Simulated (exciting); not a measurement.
Consider Na2S, space group Fm-3m.

```cif
data_structure
_symmetry_space_group_name_H-M 'P 1'
_symmetry_Int_Tables_number 1
_cell_length_a 4.6294
_cell_length_b 4.6294
_cell_length_c 4.6294
_cell_angle_alpha 60.000
_cell_angle_beta 60.000
_cell_angle_gamma 60.000
_cell_volume 70.16
loop_
_atom_site_label
_atom_site_type_symbol
_atom_site_fract_x
_atom_site_fract_y
_atom_site_fract_z
_atom_site_occupancy
S1 S 0.00000 0.00000 0.00000 1
Na2 Na 0.75000 0.75000 0.75000 1
Na3 Na 0.25000 0.25000 0.25000 1
```

Absorber: atom 1, with 8 Na at 2.83 Å (cubic, site symmetry m-3m). Method: exciting, all-electron LAPW+lo, PBEsol, exchange and screened direct term (singlet BSE), 3×3×3 shifted k points, 26 conduction bands, |G+q| up to 3 bohr⁻¹ (2.5 in the exchange term), full RPA screening with nempty = 51, Lorentzian half width 0.45 eV.

The database entry behind the starting cell differs from later determinations by our own check (about 0.15 % long), so it need not match the best structure at ambient conditions.

Q: Predict the S L₂,₃ near-edge structure at this level.

Bound core exciton? Yes on this mesh: the first bright state (over 5 % of the brightest) lies at -0.58 eV from the Kohn–Sham onset and at -1.21 eV from the lowest bare transition of its own mesh. Maxima (height): 2.6 eV (0.56), 3.7 eV (0.61), 7.7 eV (1.00), 8.8 eV (0.99), 13.0 eV (0.95), 16.7 eV (0.77) and 18.5 eV (0.78); 1 lower ones aren't listed.

Energy from the Kohn–Sham onset, core level to the lowest empty state found on the meshes used; Im ε in relative units:

```
E (eV)  Im ε
  -3.5  0.02
  -3.0  0.03
  -2.5  0.03
  -2.0  0.04
  -1.5  0.07
  -1.0  0.13
  -0.5  0.22
   0.0  0.22
   0.5  0.29
   1.0  0.31
   1.5  0.36
   2.0  0.43
   2.5  0.55
   3.0  0.53
   3.5  0.59
   4.0  0.56
   4.5  0.48
   5.0  0.47
   5.5  0.47
   6.0  0.54
   6.5  0.59
   7.0  0.76
   7.5  0.96
   8.0  0.98
   8.5  0.96
   9.0  0.96
   9.5  0.81
  10.0  0.79
  10.5  0.76
  11.0  0.71
  11.5  0.76
  12.0  0.83
  12.5  0.87
  13.0  0.95
  13.5  0.92
  14.0  0.91
  14.5  0.84
  15.0  0.78
  15.5  0.75
  16.0  0.69
  16.5  0.74
  17.0  0.75
  17.5  0.70
  18.0  0.76
  18.5  0.78
  19.0  0.76
  19.5  0.76
  20.0  0.78
  20.5  0.84
```

Binding energies aren't converged on 27 k points, and fine structure above the first lines is partly noise of the mesh. Exchange and the short-range direct term aren't converged in the kernel cutoff. The zero comes from the unshifted 4×4×4 ground-state mesh; it is exact only where the band minimum lies on that mesh. The conduction states carry no spin here, so the exchange coupling to the spinor core hole is only partly held. The structure is a published determination, not relaxed.

Wall times in the study that this comes from, which may hold more runs than are used here (exciting, PBEsol, LAPW, Na2S, 3 atoms), all on 2 MPI ranks of Arm Neoverse V2, shared host:

| run | k-mesh | empty bands | runs | wall time |
| --- | --- | --- | --- | --- |
| SCF | 4×4×4 | – | 2 | 15 s each |
| core-level BSE | 3×3×3 | 26 | 1 | 16 min |

Each time is that of one step. Some steps read the files of earlier runs, which need not all be listed here.

[Banner, clock and machine lines of the logs are left out without a mark of their own.]

[Logs are printed without paths, hosts, clocks, repeated set-up lines and the standing remarks that a program may print on its own settings, such as how far it seeks lower states.]

[Hosts, paths, dates, database ids (printed as entryN), source tags and the programs' standing remarks are cut or masked in the printed files.]
